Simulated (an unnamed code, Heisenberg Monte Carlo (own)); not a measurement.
# MnCO3: checking a spin model with pencil and paper

The couplings of MnCO3 come from one DFT run. What ordering temperature do they give in mean field, and can the program's values be reproduced by hand?

Calculated with the unnamed code; PBE with U = 4 eV on Mn d; plane-wave spin-polarised DFT, collinear, PAW, exchange couplings from one run's states; PAW set soft_1.

In doubt: warnings of the run leave room for a lower electronic state (unnamed code), so energies may not be the lowest and differences between runs may mislead.

**1. Set-up**

It takes space group R3c (No. 161, trigonal). The conventional cell has a = 4.778 Å, b = 4.778 Å, c = 15.508 Å, α = 90.00°, β = 90.00°, γ = 120.00°. Nearest to Mn lie 6 O at 2.18 to 2.19 Å. Nearest to C lie 3 O at 1.29 Å. O has 1 C at 1.29 Å and 2 Mn at 2.18 to 2.19 Å nearest. Farther neighbours and most contacts between anions are not listed.

**2. The couplings**

input.yaml

```yaml
crystal:
  lattice:
    - [2.388897808, 1.3792307925, 5.1691778627]
    - [-2.388897808, 1.3792307925, 5.1691778627]
    - [0.0, -2.758461585, 5.1691778627]
  atoms:
    - { symbol: Mn, position: [0.98987628, 0.98987628, 0.98987628], spin: 4.3 }
    - { symbol: Mn, position: [0.48987628, 0.48987628, 0.48987628], spin: -4.3 }
    - { symbol: C, position: [0.74032121, 0.74032121, 0.74032121] }
    - { symbol: C, position: [0.24032121, 0.24032121, 0.24032121] }
    - { symbol: O, position: [0.24104395, 0.51014458, 0.96949969] }
    - { symbol: O, position: [0.96949969, 0.24104395, 0.51014458] }
    - { symbol: O, position: [0.51014458, 0.96949969, 0.24104395] }
    - { symbol: O, position: [0.46949969, 0.01014458, 0.74104395] }
    - { symbol: O, position: [0.01014458, 0.74104395, 0.46949969] }
    - { symbol: O, position: [0.74104395, 0.46949969, 0.01014458] }
magnetization:
  spin_polarized: true
kpoints:
  mp_grid: { grid: [6, 6, 6] }
  band_path:
    path:
      - [0.0, 0.0, 0.0]
      - [0.5, 0.5, 0.5]
      - [0.785872028, 0.214127972, 0.5]
      - [0.5, -0.214127972, 0.214127972]
      - [0.5, 0.0, 0.0]
      - [0.0, 0.0, 0.0]
      - [0.357063986, -0.357063986, 0.0]
    npoints: 11
hamiltonian:
  xc: pbe
  hubbard:
    sites: [{ species: Mn, l: d, u_eff: 4.0, starting_ns: occupation_matrices }]
    projectors: ortho-atomic
  pseudopotentials: { kind: paw, paw: { folder: soft_1 } }
scf:
  occupations: { method: fermi_dirac, width: 0.05 }
  lower_state_search: "off"
output:
  write_bands: true
  eigenstates:
    nscf_kmesh: { grid: [8, 8, 8] }
    top_band: c74
    exchange_couplings: { magnetic: [{ species: Mn }] }
checkpoint:
  read: ground.run
```

Started as:

```console
$ dft run input.yaml --threads 4 --pin off --max-ram 15360MiB --backend cpu --events-out ev --progress --plain --runs-dir out
```

Numbers of over 12 decimals in the logs are rounded to 6 here.

Output:

```text
[...]
k-point 1 ↑: bands = [... 33 lower, 5.5706, 5.7143, 6.6984, 6.7548, 11.6661, 11.8017, 12.2062, 12.5219, ... 11 higher]
  k-point 2 ↑: bands = [... 33 lower, 5.7007, 5.8144, 6.7659, 6.9465, 11.6072, 12.0501, 12.5053, 12.5303, ... 11 higher]
  k-point 39 ↓: bands = [... 33 lower, 5.4057, 5.5063, 6.7255, 6.7255, 11.2219, 11.3343, 12.5071, 12.5071, ... 11 higher]
Occupation matrices written to <dir>
[key lines of the parts left out:]
SCF converged after 12 iterations
Magnetization: 0.0000 μB (37.0000 up, 37.0000 down)
Free energy (F): -11702.442089 eV
Fermi energy:    9.212110 eV
```

It took 20 min on 4 threads of Arm Neoverse V1, shared host; peak memory 2.9 GiB.

This run about the antiferromagnetic state, at constrained moments, gave the couplings below. The convention is E = −Σ J_ij e_i·e_j over ordered pairs of unit vectors, so every pair counts twice and J > 0 favours parallel moments. The Mn atoms that carry the moments see the same couplings, so one of them stands for all; s is +1 for neighbours whose moment is parallel in this state and −1 for opposed ones.

```csv
distance (Å),neighbours z,s,J (meV)
3.78,6,-1,-1.48
4.78,6,+1,-0.14
5.86,6,+1,0.0004
6.09,6,-1,-0.133
```

Shells beyond 6.09 Å are left out: from this cut on the running sum stays, over the next shells, within 2.5 % of the sum out to 11.3 Å, so closeness to the program's value is partly built in; the exercise shows the formula.

**3. Mean-field temperature**

In mean field each spin sees h = 2 J₀ m along its own direction, with J₀ = Σ z s J (the 2 comes from counting each pair twice). For classical unit spins m = coth x − 1/x with x = h/k_BT, which is x/3 for small x, so order sets in at k_BT = 2 J₀/3.

| distance (Å) | z × s × J | term (meV) | running J₀ (meV) | 2 J₀/3k_B (K) |
| --- | --- | --- | --- | --- |
| 3.78 | 6 × (-1) × (-1.48) | 8.88 | 8.88 | 68.7 |
| 4.78 | 6 × (+1) × (-0.14) | -0.840 | 8.04 | 62.2 |
| 5.86 | 6 × (+1) × (0.0004) | 0.00240 | 8.04 | 62.2 |
| 6.09 | 6 × (-1) × (-0.133) | 0.798 | 8.84 | 68.4 |

With k_B = 0.08617 meV/K: T = 2 × 8.840 / (3 × 0.08617) = 68.4 K. The program, summing all shells, gives 68.4 K.

**4. A check against total energies**

The energy of a collinear order is −Σ z s J a spin, with the signs s of that order. Summed by program over every pair out to 11.3 Å, against the free energies of self-consistent runs at a smearing of 0.05 eV (meV a magnetic atom, above «antiferro +−»; q in fractions of the reciprocal vectors of the smallest cell):

| typed order | from the couplings | self-consistent | largest moment (μB) |
| --- | --- | --- | --- |
| ferro ++ | 19.4 | 13.6 | 4.28 |

**5. Results**

| Item | Value |
| --- | --- |
| J₀ from the table | 8.84 meV |
| mean-field temperature by hand | 68.4 K |
| mean-field temperature of the program | 68.4 K |

The table gives J₀ = 8.84 meV and a mean-field temperature of 68.4 K, 0.044 % from the program's value. Summed by distance, the neighbours at 3.78 Å support the order most, with 8.88 meV. The negative terms, 1 of 4, work against the order and lower J₀ by 0.840 meV together. The couplings miss the energies of the other orders by up to 42 %; leaving out the last 1 Å of pairs moves the sums by under 0.01 meV. Fluctuations lower the estimate: 46.2 K by Tyablikov, 47.4 K by Monte Carlo (own code), smoothed heat-capacity peak and 53.0 K by its susceptibility peak, against 68.4 K in mean field.

**Limits.** This exercise is set only for crystals whose listed pairs give the program's mean-field value within 4 %, so that agreement is no test of the method. Temperatures are for classical spins of fixed length. The cell is a computed entry of a database, at its computed volume; whether it is the phase that this substance takes at low temperature was not checked, so the results belong to this structure alone. The program's own search for lower states was off in the run that this rests on.

[Logs and program files are shortened in this print: banners, set-up blocks, solver, clock and traceback lines can be left out without a mark of their own.]

[Logs are printed without paths, hosts, clocks, repeated set-up lines and the standing remarks that a program may print on its own settings, such as how far it seeks lower states.]

[Hosts, paths, dates, database ids (printed as entryN), source tags and the programs' standing remarks are cut or masked in the printed files.]

[Where a cell is said to come from a database of computed structures, the database is the Materials Project.]
